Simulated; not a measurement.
## Collinear magnetic orders of Mn3ZnC

Aim: find out whether Mn3ZnC carries moments, and which collinear order costs least.

Calculated with an electronic-structure code; PBEsol; plane-wave spin-polarised DFT, collinear, default PAW files, self-consistent single point.

### 1. Set-up

Symmetry: Pm-3m, No. 221, cubic system. The conventional cell has a = 3.876 Å, b = 3.876 Å, c = 3.876 Å, α = 90.00°, β = 90.00°, γ = 90.00°. Nearest to Mn lie 2 C at 1.94 Å and 4 Zn at 2.74 Å and 8 Mn at 2.74 Å. Nearest to Zn lie 12 Mn at 2.74 Å. Nearest to C lie 6 Mn at 1.94 Å. Farther neighbours are not listed.

As a file:

```cif
data_structure
_symmetry_space_group_name_H-M 'P 1'
_symmetry_Int_Tables_number 1
_cell_length_a 3.8755
_cell_length_b 3.8755
_cell_length_c 3.8755
_cell_angle_alpha 90.000
_cell_angle_beta 90.000
_cell_angle_gamma 90.000
_cell_volume 58.21
loop_
_atom_site_label
_atom_site_type_symbol
_atom_site_fract_x
_atom_site_fract_y
_atom_site_fract_z
_atom_site_occupancy
Mn1 Mn 0.00000 0.50000 0.50000 1
Mn2 Mn 0.50000 0.50000 0.00000 1
Mn3 Mn 0.50000 0.00000 0.50000 1
Zn4 Zn 0.00000 0.00000 0.00000 1
C5 C 0.50000 0.50000 0.50000 1
```

### 2. Order 1, typed as ferro +++

A self-consistent run from these starting moments shows which magnetic state they lead to.

All moments start parallel, the simplest order.

Input file input.yaml:

```yaml
crystal:
  lattice:
    - [3.875537, 0.0, 0.0]
    - [0.0, 3.875537, 0.0]
    - [0.0, 0.0, 3.875537]
  atoms:
    - { symbol: Mn, position: [0.0, 0.5, 0.5], spin: 3.5 }
    - { symbol: Mn, position: [0.5, 0.5, 0.0], spin: 3.5 }
    - { symbol: Mn, position: [0.5, 0.0, 0.5], spin: 3.5 }
    - { symbol: Zn, position: [0.0, 0.0, 0.0] }
    - { symbol: C, position: [0.5, 0.5, 0.5] }
magnetization:
  spin_polarized: true
kpoints:
  mp_grid: { grid: [10, 10, 10] }
hamiltonian:
  xc: pbesol
scf:
  occupations: { method: fermi_dirac, width: 0.1 }
  lower_state_search: "off"
checkpoint:
  write: ground.run
  compress: false
  write_wavefunctions: false
  write_every: 100000
```

Command:

```sh
$ dft run input.yaml --threads 4 --pin off --max-ram 8192MiB --backend cpu --events-out ev --progress --plain --runs-dir out
```

Numbers of over 12 decimals in the logs are rounded to 6 here.

The program printed:

```text
Engine: dft, aarch64-unknown-linux-gnu
Pseudopotentials: kind: paw
Pseudopotential: Mn, paw, valence charge 15, recommended cutoff 420 eV (normal), Mn.paw
Pseudopotential: Zn, paw, valence charge 12, recommended cutoff 420 eV (normal), Zn.paw
Pseudopotential: C, paw, valence charge 4, recommended cutoff 420 eV (normal), C.paw
Functional definition: PBEsol
  exchange = pbesol_x
  correlation = pbesol_c
Crystal: 5 atoms, lattice volume = 58.210 Å³
Basis set: ecut = 420 eV, 1141 PW (Γ)
Bands: 43, of which v1, the nominal top of the filled ones, is band 31 counted from 1 (30 counted from 0)
Symmetry: 48 space group operations
Space group: Pm-3m (ITA 221), of the structure as read, at distance tolerance 3.9e-5 Å
Magnetic group: BNS 221.92 (UNI 1594), of the structure as read, at distance tolerance 3.9e-5 Å
k-points: 56 of 1000
Non-local potential: Mn, projectors of the file, l = 0: 3, l = 1: 2, l = 2: 3, l = 3: 1
Non-local potential: Zn, projectors of the file, l = 0: 2, l = 1: 2, l = 2: 3, l = 3: 1
Non-local potential: C, projectors of the file, l = 0: 2, l = 1: 2, l = 2: 1
PAW form: soft (Blöchl's): semilocal exchange-correlation on the pseudo side does not see the compensation charge
PAW frozen core: Mn, regenerated for the run's functional, and the local potential with it (the file was generated under x = pbe(κ = 0.804, μ = 0.219515), c = pbe(β = 0.066725))
PAW frozen core: Zn, regenerated for the run's functional, and the local potential with it (the file was generated under x = pbe(κ = 0.804, μ = 0.219515), c = pbe(β = 0.066725))
PAW frozen core: C, regenerated for the run's functional, and the local potential with it (the file was generated under x = pbe(κ = 0.804, μ = 0.219515), c = pbe(β = 0.066725))
PAW one-centre angular grid: Mn, 590 points (default); XC on 64 Gauss nodes
PAW one-centre angular grid: Zn, 590 points (default); XC on 64 Gauss nodes
PAW one-centre angular grid: C, 110 points (default); XC on 64 Gauss nodes
Initial density: superposition of atomic densities (chi_scale 0.1, normalization cell, long waves kept (reshape's long-wave potential 0.01 eV rms))
Starting moments: Σ|m| = 10.5 μB on 3 of 5 sites
Initial wavefunctions: pseudopotential atomic-orbital guess
Functional: x = pbesol(κ = 0.804, μ = 0.123457), c = pbesol(β = 0.046)
SCF iter   1: F=—  HF=-15134.929295 eV  |F-HF|=—  |Δ(HF+E_count)|=         —  Δρ=5.91e-2 (↑4.38e-2 ↓5.91e-2)  dr2=6.13e0  dr2_m=6.95e-1  M=8.408 μB ∫|m|=8.951 μB  β_m=0.30  ethr=3.10e-3  ⟨swp⟩=6.3  Hψ=16405  notcnv=0  defer=8
preconditioner: auto → Kerker (q_TF=auto, 2.750 Å⁻¹)  [metal: Δε(μ)=0.006 eV  Ē_g=8.309 eV  σ=0.100 eV  W_gap=0.02  n_scr=18 (ndim 8)  ℏωp=29.6 eV  f_vac=0.000  D(μ)=4.33/eV (n_scr^D=56)]
spin=Collinear: Kerker preconditioning applied to the charge; magnetization (m = ρ↑ − ρ↓) channel mixes plain (no charge-response kernel on spin).
SCF iter   2: F=—  HF=-15134.218173 eV  |F-HF|=—  |Δ(HF+E_count)|=   7.11e-1  Δρ=4.51e-2 (↑3.99e-2 ↓4.51e-2)  dr2=2.29e0  dr2_m=7.56e-1  M=8.158 μB ∫|m|=8.812 μB  β_m=0.30  ethr=3.10e-3  ⟨swp⟩=2.1  Hψ=8603  notcnv=0  defer=261
Mixer restart at iter 2: flushing history
spin-set hold released at iteration 2 (the charge has settled, or the pull on large starting moments outlasts its swing): the magnetisation degrees of freedom join the quasi-Newton model from the next iteration; the mixer history was flushed
SCF iter   3: F=—  HF=-15134.059954 eV  |F-HF|=—  |Δ(HF+E_count)|=   1.58e-1  Δρ=3.85e-2 (↑3.51e-2 ↓3.85e-2)  dr2=1.17e0  dr2_m=6.23e-1  M=7.820 μB ∫|m|=8.546 μB  β_m=0.48  ethr=3.10e-3  ⟨swp⟩=2.0  Hψ=6000  notcnv=0  defer=261
SCF iter   4: F=—  HF=-15133.991493 eV  |F-HF|=—  |Δ(HF+E_count)|=   6.85e-2  Δρ=1.58e-2 (↑1.58e-2 ↓1.30e-2)  dr2=1.15e-1  dr2_m=9.96e-2  M=7.102 μB ∫|m|=7.903 μB  β_m=0.70  ethr=1.92e-3  ⟨swp⟩=2.2  Hψ=6845  notcnv=0  defer=261
SCF iter   5: F=—  HF=-15133.992901 eV  |F-HF|=—  |Δ(HF+E_count)|=   1.41e-3  Δρ=3.87e-3 (↑2.60e-3 ↓3.87e-3)  dr2=9.47e-3  dr2_m=1.43e-3  M=6.809 μB ∫|m|=7.569 μB  β_m=0.68  ethr=1.89e-4  ⟨swp⟩=2.2  Hψ=8766  notcnv=0  defer=258
SCF iter   6: F=—  HF=-15133.991955 eV  |F-HF|=—  |Δ(HF+E_count)|=   9.46e-4  Δρ=2.67e-3 (↑2.67e-3 ↓9.64e-4)  dr2=2.28e-3  dr2_m=1.43e-3  M=6.790 μB ∫|m|=7.531 μB  β_m=0.72  ethr=1.55e-5  ⟨swp⟩=2.0  Hψ=7697  notcnv=0  defer=260
SCF iter   7: F=—  HF=-15133.991670 eV  |F-HF|=—  |Δ(HF+E_count)|=   2.85e-4  Δρ=1.20e-3 (↑1.20e-3 ↓5.77e-4)  dr2=2.99e-4  dr2_m=3.60e-4  M=6.771 μB ∫|m|=7.497 μB  β_m=0.80  ethr=3.74e-6  ⟨swp⟩=2.0  Hψ=5831  notcnv=0  defer=260
SCF iter   8: F=—  HF=-15133.991807 eV  |F-HF|=—  |Δ(HF+E_count)|=   1.37e-4  Δρ=5.87e-4 (↑2.95e-4 ↓5.87e-4)  dr2=3.12e-4  dr2_m=1.94e-5  M=6.762 μB ∫|m|=7.479 μB  β_m=0.68  ethr=4.90e-7  ⟨swp⟩=2.0  Hψ=7988  notcnv=0  defer=260
SCF iter   9: F=—  HF=-15133.991744 eV  |F-HF|=—  |Δ(HF+E_count)|=   6.24e-5  Δρ=2.55e-4 (↑2.06e-4 ↓2.55e-4)  dr2=8.81e-6  dr2_m=2.48e-5  M=6.756 μB ∫|m|=7.472 μB  β_m=0.84  ethr=4.90e-7  ⟨swp⟩=2.0  Hψ=6132  notcnv=0  defer=260
SCF iter  10: F=—  HF=-15133.991774 eV  |F-HF|=—  |Δ(HF+E_count)|=   2.97e-5  Δρ=1.60e-4 (↑1.60e-4 ↓3.03e-5)  dr2=1.21e-5  dr2_m=3.69e-6  M=6.748 μB ∫|m|=7.461 μB  β_m=0.92  ethr=1.44e-8  ⟨swp⟩=2.0  Hψ=6793  notcnv=0  defer=260
SCF iter  11: F=—  HF=-15133.991773 eV  |F-HF|=—  |Δ(HF+E_count)|=   1.03e-6  Δρ=3.72e-5 (↑3.72e-5 ↓1.52e-5)  dr2=1.03e-6  dr2_m=2.25e-7  M=6.747 μB ∫|m|=7.459 μB  β_m=0.93  ethr=1.44e-8  ⟨swp⟩=2.4  Hψ=6612  notcnv=0  defer=260
iter 12 met the thresholds in force, and the SCF goes on: an eigenvalue changes by 1.47 meV, over its tolerance of 0.50 meV (output.eigenvalues, Limitations)
SCF iter  12: F=-15133.991773 eV  HF=-15133.991773 eV  |F-HF|=7.10e-8  |Δ(HF+E_count)|=   1.52e-7  Δρ=7.77e-6 (↑7.77e-6 ↓7.41e-6)  dr2=9.16e-8  dr2_m=3.17e-9  M=6.746 μB ∫|m|=7.458 μB  β_m=0.97  ethr=1.64e-10  ⟨swp⟩=1.9  Hψ=13798  notcnv=0
SCF iter  13: F=-15133.991773 eV  HF=-15133.991773 eV  |F-HF|=1.39e-9  |Δ(HF+E_count)|=   2.57e-8  Δρ=1.69e-6 (↑1.69e-6 ↓1.21e-6)  dr2=2.56e-9  dr2_m=6.40e-10  M=6.746 μB ∫|m|=7.458 μB  ethr=1.50e-10  ⟨swp⟩=1.2  Hψ=11478  notcnv=0
SCF 1 converged in 13 iterations: F = -15133.991773 eV  dr2 = 2.56e-9
  greatest PAW one-centre occupation: 1.001 electrons in one spin orbital (limit 2), on the Mn atom at site 2 (counted from 0), in its partial waves of l = 1
SCF converged after 13 iterations
an eigenvalue changed by more than its tolerance at an iteration that met the thresholds in force, so the SCF went on 1 time: the last check found none over its tolerance
Magnetization: 6.7464 μB (33.8732 up, 27.1268 down)
Absolute magnetization: 7.4579 μB (∫|ρ↑−ρ↓|, with the PAW one-centre terms)
Spin contamination: 0.1326 ħ² per cell (⟨S²⟩ above its minimum at these occupations)
Per-site moments (μB) at R_I (Å): [(2.020947, 0.79932950625), (2.020947, 0.79932950625), (2.020947, 0.79932950625), (-0.068202, 1.130423), (-0.162294, 0.79932950625)]
Free energy (F): -15133.991773 eV
Harris-Foulkes:  -15133.991773 eV  (|F-HF|=1.39e-9)
Internal energy: -15133.869246 eV  (E = F + TS)
E sigma→0 (E₀):  -15133.930509 eV
Entropy (-TS):   -0.122527 eV (-24.505 meV/atom)
Fermi energy:    15.033372 eV
--- Per-component energies (eV) ---
  E_band       = -576.046742
  E_kinetic    = 1138.692204
  E_local      = -7127.093608  (includes V_loc(G=0)·N_el)
  E_nonlocal   = 1366.636094
  E_hartree    = 2942.448929
  E_xc         = -524.814411
  E_vxc        = -550.826969  (∫ρ·V_xc dr)
  E_paw        = -5692.870356  (= ΣΔE_a)
  E_vpaw       = -1288.352627  (= ΣTr[D̂ρ^β])
  E_aug_tail   = -0.000334  (compensation charges beyond the density's cutoff)
  E_ewald      = -7238.195171
  E_core_change = 1.327406  (= ΣΔE_core)
  E_smearing   = -0.122527  (= −TS)
  E_closure    = -0.000000  (closes the sum)
  Σ components = -15133.991773   (vs F -15133.991773, Δ=0.00e0)
```

It took 6.8 s on 4 threads of Arm Neoverse V1, shared host; peak memory 0.5 GiB; 26 s of CPU time.

In the SCF lines HF is the Harris–Foulkes energy and dr2 the Hartree energy of the density residual, in eV; the loop may stop once dr2 is under the threshold and the program's other checks hold. Hψ counts applications of the Hamiltonian.

Site moment by atom:

```tsv
atom	site moment (μB)
Mn1	2.02
Mn2	2.02
Mn3	2.02
Zn4	-0.07
C5	-0.16
```

The run ends ferromagnetic, with moments up to 2.02 μB.

### 3. Run 2 (ferri ++−)

Opposed moments come next; the k mesh has the same density, so that energies compare.

input.yaml, as its differences from that of step 2:

```diff
@@ -8,3 +8,3 @@
     - { symbol: Mn, position: [0.5, 0.5, 0.0], spin: 3.5 }
-    - { symbol: Mn, position: [0.5, 0.0, 0.5], spin: 3.5 }
+    - { symbol: Mn, position: [0.5, 0.0, 0.5], spin: -3.5 }
     - { symbol: Zn, position: [0.0, 0.0, 0.0] }
@@ -25 +25,6 @@
   write_every: 100000
+output:
+  write_density: true
+  write_potential: true
+  elf: true
+  volumetric_format: npy
```

The program printed:

```text
[...]
Crystal: 5 atoms, lattice volume = 58.210 Å³
Basis set: ecut = 420 eV, 1141 PW (Γ)
Bands: 43, of which v1, the nominal top of the filled ones, is band 31 counted from 1 (30 counted from 0)
Symmetry: 16 space group operations
[...]
k-points: 126 of 1000
[...]
Starting moments: Σ|m| = 10.5 μB on 3 of 5 sites
[...]
SCF iter   1: F=—  HF=-15134.927586 eV  |F-HF|=—  |Δ(HF+E_count)|=         —  Δρ=5.61e-2 (↑4.76e-2 ↓5.61e-2)  dr2=7.39e0  dr2_m=5.91e-1  M=2.820 μB ∫|m|=8.991 μB  β_m=0.30  ethr=3.10e-3  ⟨swp⟩=6.0  Hψ=36665  notcnv=0  defer=197
[...]
SCF iter  19: F=-15133.807921 eV  HF=-15133.807921 eV  |F-HF|=1.62e-8  |Δ(HF+E_count)|=   1.50e-8  Δρ=4.64e-6 (↑3.10e-6 ↓4.64e-6)  dr2=1.96e-8  dr2_m=1.91e-9  M=0.996 μB ∫|m|=6.217 μB  ethr=4.38e-11  ⟨swp⟩=1.6  Hψ=25849  notcnv=0
SCF 1 converged in 19 iterations: F = -15133.807921 eV  dr2 = 1.96e-8
[...]
SCF converged after 19 iterations
[...]
Magnetization: 0.9963 μB (30.9981 up, 30.0019 down)
Absolute magnetization: 6.2257 μB (∫|ρ↑−ρ↓|, with the PAW one-centre terms)
[...]
Per-site moments (μB) at R_I (Å): [(1.498285, 0.79932950625), (1.498285, 0.79932950625), (-2.071397, 0.79932950625), (-0.019619, 1.130423), (-0.027648, 0.79932950625)]
Free energy (F): -15133.807921 eV
[...]
Internal energy: -15133.640573 eV  (E = F + TS)
E sigma→0 (E₀):  -15133.724247 eV
Entropy (-TS):   -0.167348 eV (-33.470 meV/atom)
Fermi energy:    14.962437 eV
[...]
--- Band table (eV; the first three rows and the last of 252) ---
  k-point 0 ↑: bands = [... 27 lower, 13.9876, 13.9876, 14.2321, 15.2368, 15.4573, 15.9560, 16.0139, 16.4009, ... 8 higher]
  k-point 1 ↑: bands = [... 27 lower, 13.9627, 14.0487, 14.2966, 15.2778, 15.5150, 15.9426, 15.9499, 16.3788, ... 8 higher]
  k-point 2 ↑: bands = [... 27 lower, 13.8952, 14.2550, 14.2571, 15.2639, 15.6104, 15.8465, 15.9437, 16.3153, ... 8 higher]
  k-point 125 ↓: bands = [... 27 lower, 13.7407, 13.9232, 14.4761, 14.6404, 14.6404, 16.2725, 16.2888, 16.3156, ... 8 higher]
```

The job ended after 22 s (4 threads; peak memory 0.71 GiB; 86 s of CPU time).

Site moment by atom:

```tsv
atom	site moment (μB)
Mn1	1.50
Mn2	1.50
Mn3	-2.07
Zn4	-0.02
C5	-0.03
```

The run ends ferrimagnetic, with moments up to 2.07 μB, 36.8 meV an atom above the first run in free energy.

Spin density in the ac plane at fractional y = 0.500, with atoms of Mn and C within 0.2 Å of it.

Values in e/Å³, 14 rows by 14 columns, each cell a mean:
```
 0.0  0.0  0.0  0.0  0.1  0.5  1.3  1.9  1.1  0.3  0.1  0.0  0.0  0.0
 0.0  0.0  0.0  0.0  0.0  0.1  0.3  0.5  0.2  0.1  0.0  0.0  0.0  0.0
 0.0  0.0  0.0  0.0  0.0  0.0  0.1  0.1  0.0  0.0  0.0  0.0  0.0  0.0
 0.1  0.1  0.0  0.0  0.0  0.0  0.0  0.0  0.0  0.0  0.0  0.0  0.0  0.1
 0.6  0.3  0.0  0.0  0.0  0.0  0.0  0.0  0.0  0.0  0.0  0.0  0.1  0.3
 1.9  0.8  0.1  0.0  0.0  0.0 -0.1 -0.1 -0.1  0.0  0.0  0.0  0.2  1.1
 3.1  1.5  0.3  0.1  0.0  0.0 -0.1  0.0 -0.1  0.0  0.0  0.1  0.5  1.9
 2.3  1.0  0.2  0.0  0.0  0.0 -0.1 -0.1 -0.1  0.0  0.0  0.1  0.3  1.3
 0.9  0.4  0.0  0.0  0.0  0.0  0.0  0.0  0.0  0.0  0.0  0.0  0.1  0.5
 0.2  0.1  0.0  0.0  0.0  0.0  0.0  0.0  0.0  0.0  0.0  0.0  0.0  0.1
 0.0  0.0  0.0  0.0  0.0  0.0  0.0  0.1  0.0  0.0  0.0  0.0  0.0  0.0
 0.0  0.0  0.0  0.0  0.0  0.0  0.2  0.3  0.1  0.0  0.0  0.0  0.0  0.0
 0.0  0.0  0.0  0.0  0.1  0.4  1.0  1.5  0.8  0.3  0.1  0.0  0.0  0.0
 0.0  0.0  0.0  0.0  0.2  0.9  2.3  3.1  1.9  0.6  0.1  0.0  0.0  0.0
```
Columns run along a (3.9 Å), rows up along c (3.9 Å). Atoms in or near the plane, at fractional coordinates: Mn at (0.00, 0.50), Mn at (0.50, 0.00), C at (0.50, 0.50).

Valence density in the ac plane at fractional y = 0.500, with atoms of Mn and C within 0.2 Å of it. It is the smooth field of the valence electrons, not physical close to the nuclei.

Values in e/Å³, 14 rows by 14 columns, each cell a mean:
```
 0  0  0  0  1  5 14 19 11  3  1  0  0  0
 0  0  0  0  1  2  5  7  4  1  0  0  0  0
 0  0  0  0  0  1  1  2  1  1  0  0  0  0
 1  1  0  0  0  1  1  1  1  0  0  0  0  1
 4  3  1  0  1  1  1  1  1  1  0  1  1  3
16 10  3  1  1  1  2  2  2  1  1  1  4 11
25 15  4  1  1  1  2  2  2  1  1  2  7 19
19 11  3  1  1  1  2  2  2  1  1  1  5 14
 7  4  1  1  1  1  1  1  1  1  1  1  2  5
 1  1  0  0  0  1  1  1  1  1  0  0  1  1
 0  0  0  0  0  1  1  1  1  0  0  0  0  0
 0  0  0  0  0  1  3  4  3  1  0  0  0  0
 0  0  0  0  1  4 11 15 10  3  1  0  0  0
 0  0  0  0  1  7 19 25 16  4  1  0  0  0
```
Columns run along a (3.9 Å), rows up along c (3.9 Å). Atoms in or near the plane, at fractional coordinates: Mn at (0.00, 0.50), Mn at (0.50, 0.00), C at (0.50, 0.50).

ELF in the ac plane at fractional y = 0.500, with atoms of Mn and C within 0.2 Å of it. It is the smooth field of the valence electrons, not physical close to the nuclei.

Ten even steps from '_' (0.06) to '@' (0.89), each cell a mean:
```
----::..::++%%@@%%==....::--
::::::....--++**++::..::::::
....::::::..::::::..::::::..
::....::============--::....
++==..::++##########==..::==
%%##--::**##++--**##==::++%%
@@%%++::**##::__--##==::**@@
@@%%==::**##==::++##==::++%%
**++::::++%%########==..--++
::::..::==++******++==::..::
....::::::::::::::::::::....
::::::::..::==++--....::::::
----::..::++%%%%##==....::--
----::..::**@@@@%%++::..::--
```
Columns run along a (3.9 Å), rows up along c (3.9 Å). Atoms in or near the plane, at fractional coordinates: Mn at (0.00, 0.50), Mn at (0.50, 0.00), C at (0.50, 0.50).

### 4. Run 3 (antiferro q=(0,0,1/2) +−+−+−)

Wavevectors q are in fractions of the reciprocal vectors of the first cell as typed.

This order needs a doubled cell of 10 atoms.

input.yaml, the sections that differ from step 3:

```yaml
crystal:
  lattice:
    - [3.875537, 0.0, 0.0]
    - [0.0, 3.875537, 0.0]
    - [0.0, 0.0, 7.751074]
  atoms:
    - { symbol: Mn, position: [0.0, 0.5, 0.25], spin: 3.5 }
    - { symbol: Mn, position: [0.0, 0.5, 0.75], spin: -3.5 }
    - { symbol: Mn, position: [0.5, 0.5, 0.0], spin: 3.5 }
    - { symbol: Mn, position: [0.5, 0.5, 0.5], spin: -3.5 }
    - { symbol: Mn, position: [0.5, 0.0, 0.25], spin: 3.5 }
    - { symbol: Mn, position: [0.5, 0.0, 0.75], spin: -3.5 }
    - { symbol: Zn, position: [0.0, 0.0, 0.0] }
    - { symbol: Zn, position: [0.0, 0.0, 0.5] }
    - { symbol: C, position: [0.5, 0.5, 0.25] }
    - { symbol: C, position: [0.5, 0.5, 0.75] }
kpoints:
  mp_grid: { grid: [10, 10, 5] }
# magnetization, hamiltonian, scf, checkpoint: as in step 3
# output: removed
```

The program printed:

```text
[...]
Crystal: 10 atoms, lattice volume = 116.419 Å³
Basis set: ecut = 420 eV, 2281 PW (Γ)
Bands: 86, of which v1, the nominal top of the filled ones, is band 61 counted from 1 (60 counted from 0)
Symmetry: 8 space group operations
[...]
k-points: 63 of 500 (time reversal used)
[...]
Starting moments: Σ|m| = 21 μB on 6 of 10 sites
[...]
Free energy (F): -30267.734369 eV
[...]
Internal energy: -30267.397293 eV  (E = F + TS)
E sigma→0 (E₀):  -30267.565831 eV
Entropy (-TS):   -0.337076 eV (-33.708 meV/atom)
Fermi energy:    14.968843 eV
[...]
[key lines of the parts left out:]
SCF converged after 18 iterations
Magnetization: 0.0000 μB (61.0000 up, 61.0000 down)
```

Wall time 34 s (4 threads); peak memory 0.99 GiB; 2.3 min of CPU time.

Site moment by atom:

```tsv
atom	site moment (μB)
Mn1	1.83
Mn2	-1.83
Mn3	1.81
Mn4	-1.81
Mn5	1.83
Mn6	-1.83
Zn7	-0.02
Zn8	0.02
C9	-0.08
C10	0.08
```

The run ends antiferromagnetic, with moments up to 1.83 μB, 24.9 meV an atom above the first run in free energy.

### 5. Start 4: antiferro q=(1/2,1/2,1/2) +−+−+−

The density is converged from the given moments; the state reached depends on that start.

This order needs a doubled cell of 10 atoms.

This run holds the same structure in another cell (a 3.876 → 7.751 Å, b 3.876 → 5.481 Å, c 7.751 → 5.481 Å, α 90.0 → 60.0°, β 90.0 → 45.0°, γ 90.0 → 45.0°).

input.yaml, the sections that differ from step 4:

```yaml
crystal:
  lattice:
    - [7.751074, 0.0, 0.0]
    - [3.875537, 3.875537, 0.0]
    - [3.875537, 0.0, 3.875537]
  atoms:
    - { symbol: Mn, position: [0.5, 0.5, 0.5], spin: 3.5 }
    - { symbol: Mn, position: [0.0, 0.5, 0.5], spin: -3.5 }
    - { symbol: Mn, position: [0.0, 0.5, 0.0], spin: 3.5 }
    - { symbol: Mn, position: [0.5, 0.5, 0.0], spin: -3.5 }
    - { symbol: Mn, position: [0.0, 0.0, 0.5], spin: 3.5 }
    - { symbol: Mn, position: [0.5, 0.0, 0.5], spin: -3.5 }
    - { symbol: Zn, position: [0.0, 0.0, 0.0] }
    - { symbol: Zn, position: [0.5, 0.0, 0.0] }
    - { symbol: C, position: [0.75, 0.5, 0.5] }
    - { symbol: C, position: [0.25, 0.5, 0.5] }
kpoints:
  mp_grid: { grid: [5, 10, 10] }
# magnetization, hamiltonian, scf, checkpoint: as in step 4
```

The program printed:

```text
[...]
Crystal: 10 atoms, lattice volume = 116.419 Å³
Basis set: ecut = 420 eV, 2229 PW (Γ)
Bands: 86, of which v1, the nominal top of the filled ones, is band 61 counted from 1 (60 counted from 0)
Symmetry: 12 space group operations
[...]
k-points: 58 of 500
[...]
Starting moments: Σ|m| = 21 μB on 6 of 10 sites
[...]
Free energy (F): -30267.713283 eV
[...]
Internal energy: -30267.362521 eV  (E = F + TS)
E sigma→0 (E₀):  -30267.537902 eV
Entropy (-TS):   -0.350762 eV (-35.076 meV/atom)
Fermi energy:    14.950962 eV
[...]
[key lines of the parts left out:]
SCF converged after 13 iterations
Magnetization: 0.0000 μB (61.0000 up, 61.0000 down)
```

Wall time 13 s (4 threads); peak memory 1 GiB.

The run ends antiferromagnetic, with moments up to 1.66 μB, 27.0 meV an atom above the first run in free energy.

(Continued in part 2 of 2.)

[Logs and program files are shortened in this print: banners, set-up blocks, solver, clock and traceback lines can be left out without a mark of their own.]

[Logs are printed without paths, hosts, clocks, repeated set-up lines and the standing remarks that a program may print on its own settings, such as how far it seeks lower states.]

[Hosts, paths, dates, database ids (printed as entryN), source tags and the programs' standing remarks are cut or masked in the printed files.]

[Where a cell is said to come from a database of computed structures, the database is the Materials Project.]
